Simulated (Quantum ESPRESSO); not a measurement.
# Angle-resolved view of monolayer Al2ZnS4, part 3 of 9

Aim: the bands that angle-resolved photoemission would see on monolayer Al2ZnS4, and the vacuum level.

Quantum ESPRESSO 7.5; DFT, PBEsol, plane waves, ultrasoft GBRV pseudopotentials, scalar-relativistic.

So far, gap on the k-mesh (eV): step 2 (the crystal that the slab is cut from) 0.386.

## (4) Self-consistent run

The self-consistent run comes first.

The input, scf.in:

```
&control
  calculation = 'scf'
  prefix = 'pes'
  outdir = './tmp'
  pseudo_dir = './pp'
  tprnfor = .true.
  tefield = .true.
  dipfield = .true.
/
&system
  ibrav = 0
  nat = 7
  ntyp = 3
  ecutwfc = 40.0
  ecutrho = 200.0
  occupations = 'smearing'
  nbnd = 34
  smearing = 'fd'
  degauss = 0.00147
  edir = 3
  emaxpos = 0.98
  eopreg = 0.04
  eamp = 0.0
/
&electrons
  conv_thr = 4.2e-08
  mixing_beta = 0.3
  electron_maxstep = 120
  mixing_mode = 'local-TF'
/
ATOMIC_SPECIES
S 32.0600 s_pbesol_v1.4.uspp.F.UPF
Al 26.9815 al_pbesol_v1.uspp.F.UPF
Zn 65.3800 zn_pbesol_v1.uspp.F.UPF
CELL_PARAMETERS angstrom
 3.696130290 0.000000000 0.000000000
 -1.848065140 3.200941230 0.000000000
 0.000000000 0.000000000 23.983768080
ATOMIC_POSITIONS crystal
S 0.000000020 0.000000190 0.684705740
Al 0.333333350 0.666666870 0.646956600
S 0.333333340 0.666666760 0.555295120
Al 0.666666690 0.333333550 0.496991750
S 0.000000030 0.000000210 0.452057970
Zn -0.000000020 -0.000000440 0.343793190
S 0.666666590 0.333332860 0.318992160
K_POINTS automatic
12 12 1 0 0 0
```

On the command line:

```console
> OMP_NUM_THREADS=1 mpirun -n 4 pw.x -nk 4 -in scf.in > scf.out
```

The program printed:

```text
[banner, memory and clock lines left out]
Program PWSCF v.7.5 starts

          URL

     Presently no symmetry can be used with electric field

     G-vector sticks info

     bravais-lattice index     =            0
     lattice parameter (alat)  =       6.9847  a.u.
     unit-cell volume          =    1914.8687 (a.u.)^3
     number of atoms/cell      =            7
     number of atomic types    =            3
     number of electrons       =        50.00
     number of Kohn-Sham states=           34
     kinetic-energy cutoff     =      40.0000  Ry
     charge density cutoff     =     200.0000  Ry
     scf convergence threshold =      4.2E-08
     mixing beta               =       0.3000
     number of iterations used =            8  local-TF  mixing
     Exchange-correlation= SLA  PW   PSX  PSC
                           (   1   4  10   8   0   0   0)

     celldm(1)=   6.984674  celldm(2)=   0.000000  celldm(3)=   0.000000
     celldm(4)=   0.000000  celldm(5)=   0.000000  celldm(6)=   0.000000

     crystal axes: (cart. coord. in units of alat)
               a(1) = (   1.000000   0.000000   0.000000 )
               a(2) = (  -0.500000   0.866025   0.000000 )
               a(3) = (   0.000000   0.000000   6.488886 )

     reciprocal axes: (cart. coord. in units 2 pi/alat)
               b(1) = (  1.000000  0.577351 -0.000000 )
               b(2) = (  0.000000  1.154701  0.000000 )
               b(3) = (  0.000000 -0.000000  0.154110 )

     PseudoPot. # 1 for S  read from file:
     ./pp/s_pbesol_v1.4.uspp.F.UPF
     Pseudo is Ultrasoft + core correction, Zval =  6.0
     Generated by new atomic code, or converted to UPF format
     Using radial grid of  907 points,  6 beta functions with:
                l(1) =   0
                l(2) =   0
                l(3) =   1
                l(4) =   1
                l(5) =   2
                l(6) =   2
     Q(r) pseudized with  8 coefficients,  rinner =    1.300   1.300   1.300
                                                       1.300   1.300

     PseudoPot. # 2 for Al read from file:
     ./pp/al_pbesol_v1.uspp.F.UPF
     Pseudo is Ultrasoft + core correction, Zval =  3.0
     Generated by new atomic code, or converted to UPF format
     Using radial grid of  893 points,  3 beta functions with:
                l(1) =   0
                l(2) =   1
                l(3) =   2
     Q(r) pseudized with  8 coefficients,  rinner =    0.900   0.900   0.900
                                                       0.900   0.900

     PseudoPot. # 3 for Zn read from file:
     ./pp/zn_pbesol_v1.uspp.F.UPF
     Pseudo is Ultrasoft, Zval = 20.0
     Generated by new atomic code, or converted to UPF format
     Using radial grid of  943 points,  6 beta functions with:
                l(1) =   0
                l(2) =   0
                l(3) =   1
                l(4) =   1
                l(5) =   2
                l(6) =   2
     Q(r) pseudized with  8 coefficients,  rinner =    1.100   1.100   1.100
                                                       1.100   1.100

     atomic species   valence    mass     pseudopotential
     S                 6.00    32.06000     S ( 1.00)
     Al                3.00    26.98150     Al( 1.00)
     Zn               20.00    65.38000     Zn( 1.00)

     No symmetry found

   Cartesian axes

     site n.     atom                  positions (alat units)
         1        S      tau(   1) = (  -0.0000001   0.0000002   4.4429775  )
         2        Al     tau(   2) = (  -0.0000001   0.5773502   4.1980276  )
         3        S      tau(   3) = (  -0.0000000   0.5773501   3.6032467  )
         4        Al     tau(   4) = (   0.4999999   0.2886752   3.2249228  )
         5        S      tau(   5) = (  -0.0000001   0.0000002   2.9333526  )
         6        Zn     tau(   6) = (   0.0000002  -0.0000004   2.2308348  )
         7        S      tau(   7) = (   0.5000002   0.2886746   2.0699038  )

     number of k points=    74  Fermi-Dirac smearing, width (Ry)=  0.0015
                       cart. coord. in units 2pi/alat
        k(    1) = (   0.0000000   0.0000000   0.0000000), wk =   0.0138889
        k(    2) = (   0.0000000   0.0962251   0.0000000), wk =   0.0277778
        k(    3) = (   0.0000000   0.1924502   0.0000000), wk =   0.0277778
        k(    4) = (   0.0000000   0.2886753   0.0000000), wk =   0.0277778
        k(    5) = (   0.0000000   0.3849004   0.0000000), wk =   0.0277778
        k(    6) = (   0.0000000   0.4811254   0.0000000), wk =   0.0277778
        k(    7) = (   0.0000000  -0.5773505   0.0000000), wk =   0.0138889
        k(    8) = (   0.0833333   0.0481125   0.0000000), wk =   0.0277778
        k(    9) = (   0.0833333   0.1443376   0.0000000), wk =   0.0277778
        k(   10) = (   0.0833333   0.2405627   0.0000000), wk =   0.0277778
        k(   11) = (   0.0833333   0.3367878   0.0000000), wk =   0.0277778
        k(   12) = (   0.0833333   0.4330129   0.0000000), wk =   0.0277778
        k(   13) = (   0.0833333   0.5292380   0.0000000), wk =   0.0277778
        k(   14) = (   0.0833333  -0.5292380   0.0000000), wk =   0.0277778
        k(   15) = (   0.0833333  -0.4330129   0.0000000), wk =   0.0277778
        k(   16) = (   0.0833333  -0.3367878   0.0000000), wk =   0.0277778
[...]
k(   67) = (   0.4166667   0.1443376   0.0000000), wk =   0.0277778
        k(   68) = (  -0.5000000  -0.2886753   0.0000000), wk =   0.0138889
        k(   69) = (  -0.5000000  -0.1924502   0.0000000), wk =   0.0277778
        k(   70) = (  -0.5000000  -0.0962251   0.0000000), wk =   0.0277778
        k(   71) = (  -0.5000000   0.0000000   0.0000000), wk =   0.0277778
        k(   72) = (  -0.5000000   0.0962251   0.0000000), wk =   0.0277778
        k(   73) = (  -0.5000000   0.1924502   0.0000000), wk =   0.0277778
        k(   74) = (  -0.5000000  -0.8660258   0.0000000), wk =   0.0138889

     Dense  grid:    91585 G-vectors     FFT dimensions: (  32,  32, 216)

     Smooth grid:    65409 G-vectors     FFT dimensions: (  30,  30, 192)

     Initial potential from superposition of free atoms

     starting charge      49.9950, renormalised to      50.0000

     negative rho (up, down):  4.086E-04 0.000E+00

     Adding external electric field

     Computed dipole along edir(3) :
        Dipole                0.0263 Ry au,          0.0669 Debye
        Dipole field          0.0002 Ry au,

        Potential amp.       -0.0150 Ry
        Total length         43.5098 bohr

     Starting wfcs are   37 randomized atomic wfcs

[...]
-6.8000  -5.6645  -5.6445  -5.1947  -5.0600  -5.0465  -4.3779  -4.0380
    -3.7341  -2.9204  -2.5683  -2.4866  -2.0549  -1.7519  -0.2888   0.5940
     0.9387   1.3232   2.6138   3.0031   3.2721   3.6385   3.8342   4.3779
     4.7504   4.8829

          k = 0.0000 0.1925 0.0000 (  8104 PWs)   bands (ev):

  -123.7686 -78.1169 -78.0827 -78.0826 -14.9922 -14.3038 -12.8233 -11.4729
    -6.7423  -5.6615  -5.5930  -5.2179  -5.1006  -5.0474  -4.8415  -4.4498
    -3.9446  -3.6466  -2.8312  -2.7164  -2.4752  -1.7114  -0.3857  -0.1700
     0.6177   1.8037   2.6183   3.0624   3.8682   4.0955   4.1196   4.5076
     5.1773   5.2550

          k = 0.0000 0.2887 0.0000 (  8158 PWs)   bands (ev):

  -123.7686 -78.1169 -78.0827 -78.0826 -14.7400 -14.0502 -12.7106 -11.2716
    -6.8181  -5.7137  -5.6348  -5.5214  -5.2222  -5.1653  -5.0454  -4.7821
    -4.1992  -4.1638  -3.1745  -3.0198  -2.6683  -1.7639  -1.3460  -0.0941
     0.2235   1.5611   2.2002   3.2264   4.1651   4.5910   4.6296   4.9845
     5.2894   5.6395

          k = 0.0000 0.3849 0.0000 (  8184 PWs)   bands (ev):

[...]
5.4947   6.1145

          k = 0.0000 0.4811 0.0000 (  8202 PWs)   bands (ev):

[...]
5.8092   6.2737

          k = 0.0000-0.5774 0.0000 (  8200 PWs)   bands (ev):

[...]
5.9710   6.4638

          k = 0.0833 0.0481 0.0000 (  8091 PWs)   bands (ev):

[...]
4.7504   4.8829

          k = 0.0833 0.1443 0.0000 (  8111 PWs)   bands (ev):

[...]
5.1164   5.1532

          k = 0.0833 0.2406 0.0000 (  8162 PWs)   bands (ev):

[...]
5.2938   5.4160

          k = 0.0833 0.3368 0.0000 (  8169 PWs)   bands (ev):

[...]
5.4613   5.7756

          k = 0.0833 0.4330 0.0000 (  8190 PWs)   bands (ev):

[...]
5.8124   6.1981

          k = 0.0833 0.5292 0.0000 (  8195 PWs)   bands (ev):

[...]
5.9894   6.5324

          k = 0.0833-0.5292 0.0000 (  8195 PWs)   bands (ev):

[...]
k = 0.0833-0.4330 0.0000 (  8190 PWs)   bands (ev):

[...]
k = 0.0833-0.3368 0.0000 (  8169 PWs)   bands (ev):

[...]
k = 0.0833-0.2406 0.0000 (  8162 PWs)   bands (ev):

[...]
k = 0.0833-0.1443 0.0000 (  8111 PWs)   bands (ev):

[...]
k = 0.0833-0.0481 0.0000 (  8091 PWs)   bands (ev):

[...]
k = 0.1667 0.0962 0.0000 (  8104 PWs)   bands (ev):

[...]
k = 0.1667 0.1925 0.0000 (  8162 PWs)   bands (ev):

[...]
k = 0.1667 0.2887 0.0000 (  8189 PWs)   bands (ev):

[...]
k = 0.1667 0.3849 0.0000 (  8197 PWs)   bands (ev):

[...]
k = 0.1667-0.4811 0.0000 (  8205 PWs)   bands (ev):

[...]
k = 0.1667-0.3849 0.0000 (  8197 PWs)   bands (ev):

[...]
k = 0.1667-0.2887 0.0000 (  8189 PWs)   bands (ev):

[...]
k = 0.1667-0.1925 0.0000 (  8162 PWs)   bands (ev):

[...]
k = 0.1667-0.0962 0.0000 (  8104 PWs)   bands (ev):

[...]
k = 0.1667-0.0000 0.0000 (  8111 PWs)   bands (ev):

[...]
k = 0.2500-0.4330 0.0000 (  8207 PWs)   bands (ev):

[...]
k = 0.2500-0.3368 0.0000 (  8197 PWs)   bands (ev):

[...]
k = 0.2500-0.2406 0.0000 (  8169 PWs)   bands (ev):

[...]
k = 0.3333-0.2887 0.0000 (  8190 PWs)   bands (ev):

[...]
k = 0.3333-0.1925 0.0000 (  8184 PWs)   bands (ev):

[...]
k = 0.3333-0.0962 0.0000 (  8169 PWs)   bands (ev):

[...]
k = 0.3333-0.0000 0.0000 (  8189 PWs)   bands (ev):

[...]
k = 0.4167 0.2406 0.0000 (  8202 PWs)   bands (ev):

[...]
k = 0.4167 0.3368 0.0000 (  8195 PWs)   bands (ev):

[...]
k = 0.4167 0.4330 0.0000 (  8203 PWs)   bands (ev):

[...]
k = 0.4167 0.5292 0.0000 (  8213 PWs)   bands (ev):

[...]
k = 0.4167 0.6255 0.0000 (  8213 PWs)   bands (ev):

[...]
k = 0.4167 0.7217 0.0000 (  8203 PWs)   bands (ev):

[...]
k = 0.4167-0.3368 0.0000 (  8195 PWs)   bands (ev):

[...]
k = 0.4167-0.2406 0.0000 (  8202 PWs)   bands (ev):

[...]
k = 0.4167-0.1443 0.0000 (  8190 PWs)   bands (ev):

[...]
k = 0.4167-0.0481 0.0000 (  8197 PWs)   bands (ev):

[...]
k = 0.4167 0.0481 0.0000 (  8197 PWs)   bands (ev):

[...]
k = 0.4167 0.1443 0.0000 (  8190 PWs)   bands (ev):

[...]
5.8124   6.1981

          k =-0.5000-0.2887 0.0000 (  8200 PWs)   bands (ev):

[...]
5.9710   6.4638

          k =-0.5000-0.1925 0.0000 (  8195 PWs)   bands (ev):

[...]
5.9894   6.5324

          k =-0.5000-0.0962 0.0000 (  8205 PWs)   bands (ev):

[...]
6.0712   6.2993

          k =-0.5000 0.0000 0.0000 (  8207 PWs)   bands (ev):

[...]
6.0880   6.2081

          k =-0.5000 0.0962 0.0000 (  8205 PWs)   bands (ev):

[...]
6.0712   6.2993

          k =-0.5000 0.1925 0.0000 (  8195 PWs)   bands (ev):

  -123.7686 -78.1169 -78.0828 -78.0827 -14.1012 -13.3946 -12.5607 -10.8170
    -7.7878  -6.8865  -5.6527  -5.4443  -5.3842  -5.0901  -5.0320  -4.9192
    -4.8174  -4.5059  -4.0829  -3.6426  -3.3249  -2.3076  -1.9311  -0.7242
     0.1571   1.1115   1.6659   2.5968   3.9398   4.5554   4.7545   5.5829
     5.9894   6.5324

          k =-0.5000-0.8660 0.0000 (  8200 PWs)   bands (ev):

  -123.7686 -78.1169 -78.0828 -78.0827 -14.0959 -13.3854 -12.5730 -10.8146
    -7.8756  -6.9606  -5.6953  -5.4565  -5.3818  -5.0622  -5.0178  -4.8248
    -4.6296  -4.5236  -3.9590  -3.6906  -3.3763  -2.1395  -1.9722  -0.4720
     0.1295   0.7729   1.3295   2.4540   3.8760   4.4734   4.7527   5.2527
     5.9710   6.4638

     the Fermi energy is     0.8945 ev

!    total energy              =    -571.06118526 Ry
     estimated scf accuracy    <          6.6E-09 Ry
     smearing contrib. (-TS)   =      -0.00011452 Ry
     internal energy E=F+TS    =    -571.06107074 Ry

     The total energy is F=E-TS. E is the sum of the following terms:
     one-electron contribution =   -2316.68123159 Ry
     hartree contribution      =    1164.92282131 Ry
     xc contribution           =     -83.75879705 Ry
     ewald contribution        =     664.45501087 Ry
     electric field correction =       0.00112572 Ry

     convergence has been achieved in  24 iterations

     negative rho (up, down):  4.048E-04 0.000E+00

     Forces acting on atoms (cartesian axes, Ry/au):

     atom    1 type  1   force =    -0.00000043    0.00000013    0.00377390
     atom    2 type  2   force =    -0.00000025    0.00000037    0.00025952
     atom    3 type  1   force =    -0.00000032    0.00000034    0.00211017
     atom    4 type  2   force =    -0.00000025    0.00000017   -0.00089228
     atom    5 type  1   force =    -0.00000029    0.00000015   -0.00102393
     atom    6 type  3   force =     0.00000183   -0.00000136   -0.00286962
     atom    7 type  1   force =    -0.00000029    0.00000020   -0.00135776

     Total force =     0.005539     Total SCF correction =     0.000343

     XML data file, charge density, pseudopotentials, collected wavefunctions

                                        0.00s GPU  (    1846 calls)
[key lines of the parts left out:]
Dipole field          0.0027 Ry au,
```

It took 3.3 min on 4 MPI ranks of Arm Neoverse V2, shared host.

This step gave:

```yaml
free_energy: -7769.6832 eV
fermi_energy: 0.8945 eV
```

## (5) Planar potential and vacuum level

pp.x writes the bare plus Hartree potential and average.x takes its planar mean, whose flat part in the vacuum is the vacuum level.

The input, pp.in:

```
&inputpp
  prefix = 'pes'
  outdir = './tmp'
  filplot = 'v.dat'
  plot_num = 11
/
```

The input, average.in:

```
1
v.dat
1.0
400
3
3.779
```

On the command line:

```console
> OMP_NUM_THREADS=1 pp.x -in pp.in > pp.out
> OMP_NUM_THREADS=1 average.x < average.in > average.out
```

The program printed:

```text
[banner, memory and clock lines left out]
Program POST-PROC v.7.5 starts

          URL

     ./tmp/pes.save/

     IMPORTANT: XC functional enforced from input :
     Exchange-correlation= PBESOL
                           (   1   4  10   8   0   0   0)
     Any further DFT definition will be discarded
     Please, verify this is what you really want

     G-vector sticks info

     negative rho (up, down):  4.048E-04 0.000E+00

     Adding external electric field

     Computed dipole along edir(3) :
        Dipole                0.4142 Ry au,          1.0527 Debye
        Dipole field          0.0027 Ry au,

        Potential amp.       -0.2365 Ry
        Total length         43.5098 bohr

     Calling punch_plot, plot_num =  11

     Adding external electric field

     Computed dipole along edir(3) :
        Dipole                0.4142 Ry au,          1.0527 Debye
        Dipole field          0.0027 Ry au,

        Potential amp.       -0.2365 Ry
        Total length         43.5098 bohr

     Writing data to file  v.dat
     Message from routine chdens:
     namelist plot not found or invalid, exiting
```

Wall time 2.2 s (1 MPI rank).

Numbers from this step:

```
work function, upper face : 3.261 eV
work function, lower face : 6.614 eV
```

The planar mean, electrostatic potential oscillates, so the rows of the table below give means over windows of 1 Å about each position, cut where the curve ends. Its maxima inside the range that stand out by 2 % of the span (Å: eV): 0.7: 6.61, 9.5: 3.60, 12.6: -5.23, 14.3: 0.456. Its minima: 7.9: -13.7, 10.9: -11.5, 13.3: -10.5, 16.2: -14.2.

From the Fermi level. Planar mean, electrostatic potential against z; means over each step:

```csv
z (Å),"planar mean, electrostatic potential (eV)"
0,5.81
1,6.61
2,6.61
3,6.61
4,6.61
5,6.60
6,6.24
7,-0.395
8,-11.0
9,0.472
10,0.639
11,-9.93
12,-7.89
13,-8.11
14,-2.53
15,-5.06
16,-12.7
17,-4.44
18,2.81
19,3.24
20,3.26
21,3.26
22,3.26
23,3.26
```

(Part 3 of 9 ends here.)

[Logs are printed without paths, hosts, clocks, repeated set-up lines and the standing remarks that a program may print on its own settings, such as how far it seeks lower states.]

[Hosts, paths, dates, database ids (printed as entryN), source tags and the programs' standing remarks are cut or masked in the printed files.]

[Maps of the electrostatic potential energy from the unnamed code leave out the sawtooth potential of an applied field or a dipole correction, so their vacuum need not be flat; work functions include it.]
